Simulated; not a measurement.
# The gap of ZnAs2 (P2_1/c): a ladder of methods and an error budget, part 2 of 3

Wanted: the gap of ZnAs2 (P2_1/c) by functionals, hybrids and G0W0, carried to the basis limit, with what remains uncertain.

Density functionals, hybrids, G0W0, plane waves, PAW. Known limits of the many-body steps: not at the basis limit; no spin-orbit coupling; coarse k mesh.

So far. Step 6 (G0W0, 2×2×2 mesh, 743 empty bands, screening to 70 eV …): The gap on the mesh goes from 0.49 eV to 0.87 eV, a correction of +0.37 eV. Between the two edge states, bare exchange in place of the xc potential would open the gap by 5.25 eV, and correlation takes back 4.87 eV. Step 7 (G0W0, 2×2×2 mesh, 1464 empty bands, screening to 110 …): Against the run with 2×2×2 mesh, 743 empty bands, screening to 70 eV, hard PAW files, the gap moves by +0.02 eV.

In doubt: masses and optical values from hybrid runs of this build are listed as unsure (step 11), which bears on the screening that GW takes from such a start.

## 8. G0W0, 2×2×2 mesh, 2813 empty bands, screening to 170 eV, hard PAW files

Level of this step: G0W0 on r2SCAN, plane waves, PAW.

Contents of input.yaml:

```yaml
crystal:
  lattice:
    - [9.287, 0.0, 0.0]
    - [0.0, 7.691, 0.0]
    - [-1.7036414537, 0.0, 7.8267302111]
  atoms:
    - { symbol: Zn, position: [0.3925, 0.0963, 0.2207] }
    - { symbol: Zn, position: [0.6075, 0.5963, 0.2793] }
    - { symbol: Zn, position: [0.6075, 0.9037, 0.7793] }
    - { symbol: Zn, position: [0.3925, 0.4037, 0.7207] }
    - { symbol: Zn, position: [0.0809, 0.7479, 0.3957] }
    - { symbol: Zn, position: [0.9191, 0.2479, 0.1043] }
    - { symbol: Zn, position: [0.9191, 0.2521, 0.6043] }
    - { symbol: Zn, position: [0.0809, 0.7521, 0.8957] }
    - { symbol: As, position: [0.2414, 0.4918, 0.4368] }
    - { symbol: As, position: [0.7586, 0.9918, 0.0632] }
    - { symbol: As, position: [0.7586, 0.5082, 0.5632] }
    - { symbol: As, position: [0.2414, 0.0082, 0.9368] }
    - { symbol: As, position: [0.3803, 0.4224, 0.2226] }
    - { symbol: As, position: [0.6197, 0.9224, 0.2774] }
    - { symbol: As, position: [0.6197, 0.5776, 0.7774] }
    - { symbol: As, position: [0.3803, 0.0776, 0.7226] }
    - { symbol: As, position: [0.0691, 0.2532, 0.3919] }
    - { symbol: As, position: [0.9309, 0.7532, 0.1081] }
    - { symbol: As, position: [0.9309, 0.7468, 0.6081] }
    - { symbol: As, position: [0.0691, 0.2468, 0.8919] }
    - { symbol: As, position: [0.2401, 0.013, 0.4345] }
    - { symbol: As, position: [0.7599, 0.513, 0.0655] }
    - { symbol: As, position: [0.7599, 0.987, 0.5655] }
    - { symbol: As, position: [0.2401, 0.487, 0.9345] }
kpoints:
  mp_grid: { grid: [2, 2, 2] }
hamiltonian:
  xc: r2scan
  pseudopotentials: { kind: paw, source: dft }
scf:
  occupations: { method: fixed }
gw:
  n_empty_bands: 2813
  ecut_chi: 170.0
  qp_bands: [v4, c4]
  qp_kpoints: band_edges
  screening: { model: contour_deformation }
```

The run is started by

```bash
$ dft run input.yaml --threads 32 --pin off --max-ram 129024MiB --backend cuda --events-out ev --progress --plain --runs-dir out --devices 1 --max-vram 157GiB  # rebuilt from the run's record
```

Numbers of over 12 decimals in the logs are rounded to 6 here.

What it wrote:

```text
GPUs: using 1 of 1 available (devices: 1).
[...]
Crystal: 24 atoms, lattice volume = 559.035 Å³
Basis set: ecut = 660 eV, 21525 PW (Γ), exchange–correlation on 320×288×288 points (64 copies of the dense FFT grid, shifted against one another)
Bands: 240, of which v1, the nominal top of the filled ones, is band 200 counted from 1 (199 counted from 0)
Symmetry: 4 space group operations
[...]
k-points: 8
[...]
7   198      7.1264   -16.9895     1.5279   -15.0816  0.7373     6.7228     6.7464  root ?
     7   199      7.3460   -17.1333     1.5172   -15.2347  0.7383     6.9406     6.9646  root ?
     7   200      7.3460   -17.1333     1.5172   -15.2347  0.7383     6.9406     6.9646  root ?
     7   201     10.2234    -9.3392    -3.8583   -13.2249  0.7471    10.2508    10.2507  root
     7   202     10.2234    -9.3392    -3.8583   -13.2249  0.7471    10.2508    10.2507  root
     7   203     10.3184    -8.9438    -3.8710   -12.8093  0.7494    10.3129    10.3129  root
     7   204     10.3184    -8.9438    -3.8710   -12.8093  0.7494    10.3129    10.3129  root
[key lines of the parts left out:]
SCF converged after 12 iterations
```

It took 2.8 min on 1 × NVIDIA GB200 with 32 threads of Arm Neoverse V2, shared host; peak memory 27 GiB; 9.2 min of CPU time.

Numbers from this step:

```
bands summed                                 : 3013
RPA ε∞ on this mesh (eigenvalues)            : 12.86, 14.10, 35.45
plane waves in the screening matrix          : 2811
G0W0 gap on the mesh                         : 0.8782 eV
k of the valence top                         : 0, 0, 0
k of the conduction bottom                   : 0, 0, 0
starting gap on the mesh                     : 0.4947 eV
least direct G0W0 gap on the computed points : 0.8782 eV
```

Against the run with 2×2×2 mesh, 1464 empty bands, screening to 110 eV, hard PAW files, the gap moves by −0.010 eV.

## 9. G0W0, 2×2×2 mesh, 5321 empty bands, screening to 260 eV, hard PAW files

input.yaml: that of step 8 with these lines changed.

```diff
@@ -38,4 +38,4 @@
 gw:
-  n_empty_bands: 2813
-  ecut_chi: 170.0
+  n_empty_bands: 5321
+  ecut_chi: 260.0
   qp_bands: [v4, c4]
```

What it wrote:

```text
GPUs: using 1 of 1 available (devices: 1).
[...]
Crystal: 24 atoms, lattice volume = 559.035 Å³
Basis set: ecut = 660 eV, 21525 PW (Γ), exchange–correlation on 320×288×288 points (64 copies of the dense FFT grid, shifted against one another)
Bands: 240, of which v1, the nominal top of the filled ones, is band 200 counted from 1 (199 counted from 0)
Symmetry: 4 space group operations
[...]
k-points: 8
[...]
SCF iter   1: F=—  HF=-137760.796124 eV  |F-HF|=—  |Δ(HF+E_count)|=         —  Δρ=6.77e-2  dr2=1.99e1  dr2_τ=9.12e-2  ethr=3.10e-3  ⟨swp⟩=4.4  Hψ=5478  notcnv=0  defer=287
[...]
SCF iter   6: F=—  HF=-137755.775991 eV  |F-HF|=—  |Δ(HF+E_count)|=   5.53e-5  Δρ=8.44e-4  dr2=2.47e-3  dr2_τ=6.58e-5  ethr=2.02e-6  ⟨swp⟩=2.0  Hψ=3210  notcnv=0  defer=302
[...]
SCF iter  10: F=—  HF=-137755.775825 eV  |F-HF|=—  |Δ(HF+E_count)|=   5.96e-6  Δρ=1.02e-5  dr2=7.98e-7  dr2_τ=3.32e-8  ethr=1.41e-9  ⟨swp⟩=2.0  Hψ=2921  notcnv=0  defer=279
[...]
SCF iter  12: F=-137755.775825 eV  HF=-137755.775825 eV  |F-HF|=7.42e-9  |Δ(HF+E_count)|=   1.77e-8  Δρ=2.40e-6  dr2=2.22e-8  dr2_τ=4.47e-10  ethr=2.50e-11  ⟨swp⟩=9.1  Hψ=9138  notcnv=0
SCF 1 converged in 12 iterations: F = -137755.775825 eV  dr2 = 2.22e-8
[...]
SCF converged after 12 iterations
[...]
1   197      7.0786   -16.6894     1.5672   -14.6899  0.7349     6.6028     6.6464  root ?
     1   198      7.0786   -16.6894     1.5672   -14.6899  0.7349     6.6028     6.6464  root ?
     1   199      7.3068   -17.0382     1.4128   -15.2006  0.7382     6.8428     6.8820  root ?
     1   200      7.3068   -17.0382     1.4128   -15.2006  0.7382     6.8428     6.8820  root ?
     1   201      9.8892    -9.6304    -3.9449   -13.5291  0.7516     9.8431     9.8429  root
     1   202      9.8892    -9.6304    -3.9449   -13.5291  0.7516     9.8431     9.8429  root
     1   203     10.2632    -9.0711    -3.9274   -12.9508  0.7484    10.2157    10.2154  root
     1   204     10.2632    -9.0711    -3.9274   -12.9508  0.7484    10.2157    10.2154  root
     2   197      7.5080   -17.7577     1.3563   -15.9812  0.7415     7.0510     7.0878  root ?
     2   198      7.5080   -17.7577     1.3563   -15.9812  0.7415     7.0510     7.0878  root ?
     2   199      8.2180   -17.7204     1.3321   -15.9513  0.7435     7.7342     7.7809  root ?
     2   200      8.2180   -17.7204     1.3321   -15.9513  0.7435     7.7342     7.7809  root ?
     2   201      9.2571    -9.1871    -3.7002   -12.8238  0.7517     9.1938     9.1935  root
     2   202      9.2571    -9.1871    -3.7002   -12.8238  0.7517     9.1938     9.1935  root
     2   203      9.5630   -10.3752    -3.9975   -14.3536  0.7497     9.5439     9.5439  root
     2   204      9.5630   -10.3752    -3.9975   -14.3536  0.7497     9.5439     9.5439  root
     3   197      6.9504   -16.5274     1.5118   -14.5884  0.7343     6.4824     6.5232  root ?
     3   198      6.9504   -16.5274     1.5118   -14.5884  0.7343     6.4824     6.5232  root ?
     3   199      7.2017   -16.8482     1.5031   -14.9144  0.7365     6.7282     6.7710  root ?
     3   200      7.2017   -16.8482     1.5031   -14.9144  0.7365     6.7282     6.7710  root ?
     3   201      9.9689    -8.8230    -3.7538   -12.5126  0.7529     9.9050     9.9047  root
     3   202      9.9689    -8.8230    -3.7538   -12.5126  0.7529     9.9050     9.9047  root
     3   203      9.9689    -8.8230    -3.7538   -12.5126  0.7529     9.9050     9.9047  root
     3   204      9.9689    -8.8230    -3.7538   -12.5126  0.7529     9.9050     9.9047  root
     4   197      7.3419   -17.8850     1.5060   -15.9547  0.7383     6.8788     6.9176  root ?
     4   198      7.4427   -17.2382     1.3007   -15.5170  0.7417     6.9853     7.0223  root ?
     4   199      7.9282   -17.1725     1.4807   -15.2473  0.7406     7.4311     7.4837  root ?
     4   200      7.9500   -16.7676     1.3050   -15.0313  0.7415     7.4755     7.5187  root ?
     4   201      8.9861   -10.2409    -3.8066   -13.9985  0.7548     8.9373     8.9370  root
     4   202      9.3031    -9.1772    -3.6062   -12.6964  0.7522     9.2166     9.2161  root
     4   203      9.4150    -9.4610    -3.7617   -13.1809  0.7487     9.3734     9.3732  root
     4   204      9.6560    -9.3987    -3.8897   -13.2462  0.7527     9.6138     9.6137  root
     5   197      7.2650   -16.8152     1.4092   -14.9781  0.7381     6.7963     6.8373  root ?
     5   198      7.2650   -16.8152     1.4092   -14.9781  0.7381     6.7963     6.8373  root ?
     5   199      7.5394   -17.1739     1.3201   -15.4263  0.7407     7.0714     7.1120  root ?
     5   200      7.5394   -17.1739     1.3201   -15.4263  0.7407     7.0714     7.1120  root ?
     5   201      9.5800    -9.8539    -3.8522   -13.6487  0.7544     9.5229     9.5226  root
     5   202      9.5800    -9.8539    -3.8522   -13.6487  0.7544     9.5229     9.5226  root
     5   203      9.9519    -8.8676    -3.7798   -12.5806  0.7529     9.8854     9.8850  root
     5   204      9.9519    -8.8676    -3.7798   -12.5806  0.7529     9.8854     9.8850  root
     6   197      7.1915   -17.0336     1.3943   -15.2187  0.7378     6.7337     6.7709  root ?
     6   198      7.1915   -17.0336     1.3943   -15.2187  0.7378     6.7337     6.7709  root ?
     6   199      7.9839   -17.2058     1.3681   -15.4028  0.7414     7.5037     7.5490  root ?
     6   200      7.9839   -17.2058     1.3681   -15.4028  0.7414     7.5037     7.5490  root ?
     6   201      9.1015    -9.0555    -3.6468   -12.6336  0.7532     9.0331     9.0327  root
     6   202      9.1015    -9.0555    -3.6468   -12.6336  0.7532     9.0331     9.0327  root
     6   203      9.9982    -9.7221    -3.8958   -13.5725  0.7467     9.9531     9.9528  root
     6   204      9.9982    -9.7221    -3.8958   -13.5725  0.7467     9.9531     9.9528  root
     7   197      7.1264   -16.9895     1.4792   -15.0816  0.7372     6.6561     6.6976  root ?
     7   198      7.1264   -16.9895     1.4792   -15.0816  0.7372     6.6561     6.6976  root ?
     7   199      7.3460   -17.1333     1.4684   -15.2347  0.7381     6.8736     6.9158  root ?
     7   200      7.3460   -17.1333     1.4684   -15.2347  0.7381     6.8736     6.9158  root ?
     7   201     10.2234    -9.3392    -3.9207   -13.2249  0.7471    10.1885    10.1884  root
     7   202     10.2234    -9.3392    -3.9207   -13.2249  0.7471    10.1885    10.1884  root
     7   203     10.3184    -8.9438    -3.9317   -12.8093  0.7494    10.2525    10.2522  root
     7   204     10.3184    -8.9438    -3.9317   -12.8093  0.7494    10.2525    10.2522  root
```

It took 11 min on 1 × NVIDIA GB200 with 32 threads; peak memory 54 GiB.

This step gave:

```yaml
bands_summed: 5521
rpa_eps_infinity_on_this_mesh_eigenvalues: 12.86, 14.10, 35.46
plane_waves_in_the_screening_matrix: 5331
q_points_in_the_mesh: 8
g0w0_gap_on_the_mesh: 0.8610 eV
k_of_the_valence_top: 0, 0, 0
k_of_the_conduction_bottom: 0, 0, 0
starting_gap_on_the_mesh: 0.4947 eV
z_at_the_valence_top: 0.7451
z_at_the_conduction_bottom: 0.7554
least_direct_g0w0_gap_on_the_computed_points: 0.8610 eV
```

Against the run with 2×2×2 mesh, 2813 empty bands, screening to 170 eV, hard PAW files, the gap moves by −0.017 eV.

Limits: finite bands, cutoff and mesh; no spin-orbit coupling; coarse k mesh. v1 is the top filled band, c1 the lowest empty one. The levels before and after the correction (eV, zero at the valence-band top of each column):

```csv
,conduction bottom,valence top
Kohn-Sham,0.49,0.00
G0W0,0.86,0.00
```

```csv
,level,occupation,energy (eV)
Kohn-Sham,Γ v4,2,-1.212
Kohn-Sham,Γ v3,2,-0.512
Kohn-Sham,Γ v2,2,-0.498
Kohn-Sham,Γ v1,2,0.000
Kohn-Sham,Γ c1,0,0.495
Kohn-Sham,Γ c2,0,1.052
Kohn-Sham,Γ c3,0,1.255
Kohn-Sham,Γ c4,0,1.607
G0W0,Γ v4,2,-1.208
G0W0,Γ v3,2,-0.520
G0W0,Γ v2,2,-0.468
G0W0,Γ v1,2,0.000
G0W0,Γ c1,0,0.861
G0W0,Γ c2,0,1.387
G0W0,Γ c3,0,1.643
G0W0,Γ c4,0,2.035
```

How the two edges are built up, in eV (the quasiparticle level is the starting level plus Σx plus Σc less Vxc):

```csv
run,edge,start,Σx,Σc,Vxc,Z,QP
943 bands,valence top,8.33,-17.41,1.56,-15.74,0.75,8.23
943 bands,conduction bottom,8.82,-9.70,-3.31,-13.29,0.76,9.09
1664 bands,valence top,8.33,-17.41,1.38,-15.74,0.75,8.05
1664 bands,conduction bottom,8.82,-9.70,-3.47,-13.29,0.76,8.94
3013 bands,valence top,8.33,-17.41,1.28,-15.74,0.75,7.94
3013 bands,conduction bottom,8.82,-9.70,-3.59,-13.29,0.76,8.82
5521 bands,valence top,8.33,-17.41,1.23,-15.74,0.75,7.89
5521 bands,conduction bottom,8.82,-9.70,-3.65,-13.29,0.76,8.75
```

## 10. G0W0@r2SCAN, 2×4×4 mesh, 743 empty bands, screening to 70 eV, hard PAW files

Only the mesh changes. It samples the long-range screening, which converges on its own terms. Bands and cutoff differ from the step before, so it is read against an earlier run that matches them.

input.yaml: that of step 9 with these lines changed.

```diff
@@ -31,3 +31,3 @@
 kpoints:
-  mp_grid: { grid: [2, 2, 2] }
+  mp_grid: { grid: [2, 4, 4] }
 hamiltonian:
@@ -38,4 +38,4 @@
 gw:
-  n_empty_bands: 5321
-  ecut_chi: 260.0
+  n_empty_bands: 743
+  ecut_chi: 70.0
   qp_bands: [v4, c4]
```

What it wrote:

```text
GPUs: using 1 of 1 available (devices: 1).
[...]
Crystal: 24 atoms, lattice volume = 559.035 Å³
Basis set: ecut = 660 eV, 21525 PW (Γ), exchange–correlation on 320×288×288 points (64 copies of the dense FFT grid, shifted against one another)
Bands: 240, of which v1, the nominal top of the filled ones, is band 200 counted from 1 (199 counted from 0)
Symmetry: 4 space group operations
[...]
k-points: 18 of 32
[...]
8   204      9.9616    -8.6453    -3.3917   -12.2898  0.7730    10.2174    10.2143  root
[...]
9   201      8.9765   -10.4938    -3.1194   -14.0078  0.7764     9.3831     9.3711  root ?
[...]
17   201     10.2157    -9.4001    -3.4986   -13.2295  0.7654    10.5533    10.5464  root
    17   202     10.2157    -9.4001    -3.4986   -13.2295  0.7654    10.5533    10.5464  root
    17   203     10.3109    -8.9992    -3.5219   -12.8175  0.7671    10.6125    10.6074  root
    17   204     10.3109    -8.9992    -3.5219   -12.8175  0.7671    10.6125    10.6074  root
[key lines of the parts left out:]
SCF converged after 12 iterations
```

Wall time 2.7 min (1 × NVIDIA GB200 with 32 threads); peak memory 19 GiB.

This step gave:

```yaml
bands_summed: 943
rpa_eps_infinity_on_this_mesh_eigenvalues: 9.772, 10.65, 18.02
plane_waves_in_the_screening_matrix: 763
g0w0_gap_on_the_mesh: 0.9153 eV
k_of_the_valence_top: 0, 0, 0
k_of_the_conduction_bottom: 0, 0, 0
starting_gap_on_the_mesh: 0.4962 eV
least_direct_g0w0_gap_on_the_computed_points: 0.9153 eV
```

Against the run with 2×2×2 mesh, 743 empty bands, screening to 70 eV, hard PAW files, the gap moves by +0.05 eV.

## 11. G0W0@HSE06, 2×2×2 mesh, 1464 empty bands, screening to 110 eV, hard PAW files

One-shot GW remembers its start. Another functional's orbitals and levels show by how much. Bands and cutoff differ from the step before, so it is read against an earlier run that matches them.

This step: G0W0 on HSE06, plane waves, PAW.

input.yaml: that of step 10 with these lines changed.

```diff
@@ -31,5 +31,5 @@
 kpoints:
-  mp_grid: { grid: [2, 4, 4] }
+  mp_grid: { grid: [2, 2, 2] }
 hamiltonian:
-  xc: r2scan
+  xc: hse06
   pseudopotentials: { kind: paw, source: dft }
@@ -38,4 +38,4 @@
 gw:
-  n_empty_bands: 743
-  ecut_chi: 70.0
+  n_empty_bands: 1464
+  ecut_chi: 110.0
   qp_bands: [v4, c4]
```

What it wrote:

```text
GPUs: using 1 of 1 available (devices: 1).
[...]
Crystal: 24 atoms, lattice volume = 559.035 Å³
Basis set: ecut = 660 eV, 21525 PW (Γ)
Bands: 240, of which v1, the nominal top of the filled ones, is band 200 counted from 1 (199 counted from 0)
Symmetry: 4 space group operations
[...]
k-points: 8
[...]
1   201     10.1515    -9.1755    -3.6701   -12.8287  0.7853    10.1346    10.1346  root
     1   202     10.1515    -9.1755    -3.6701   -12.8287  0.7853    10.1346    10.1346  root
     1   203     10.5342    -8.6017    -3.6887   -12.2310  0.7826    10.4748    10.4747  root
[...]
7   201     10.4953    -8.8925    -3.6687   -12.5247  0.7814    10.4589    10.4588  root
     7   202     10.4953    -8.8925    -3.6687   -12.5247  0.7814    10.4589    10.4588  root
     7   203     10.5840    -8.4836    -3.6749   -12.0914  0.7841    10.5170    10.5169  root
     7   204     10.5840    -8.4836    -3.6749   -12.0914  0.7841    10.5170    10.5169  root
```

Wall time 6.4 min (1 × NVIDIA GB200 with 32 threads); peak memory 13 GiB.

This step gave:

| Property | Result |
| --- | --- |
| bands summed | 1664 |
| RPA ε∞ on this mesh (eigenvalues) | 9.990, 10.06, 15.29 |
| plane waves in the screening matrix | 1481 |
| G0W0 gap on the mesh | 1.095 eV |
| k of the valence top | 0, 0, 0 |
| k of the conduction bottom | 0, 0, 0 |
| starting gap on the mesh | 0.9319 eV |
| least direct G0W0 gap on the computed points | 1.095 eV |

Against the run with 2×2×2 mesh, 1464 empty bands, screening to 110 eV, hard PAW files on r2SCAN, the gap moves by +0.21 eV, while the start moved by +0.44 eV.

(Part 2 of 3 ends here.)

[Paths, hosts, dates, memory and timing lines, banners, echoed tables and standing remarks are left out of the program output.]

[Logs are printed without paths, hosts, clocks, repeated set-up lines and the standing remarks that a program may print on its own settings, such as how far it seeks lower states.]

[Runs of the session that timed out or met a known fault of the program may be left out.]

[Cells called generated may have been cut or substituted from an entry of the Crystallography Open Database or the Materials Project.]

[Hosts, paths, dates, database ids (printed as entryN), source tags and the programs' standing remarks are cut or masked in the printed files.]
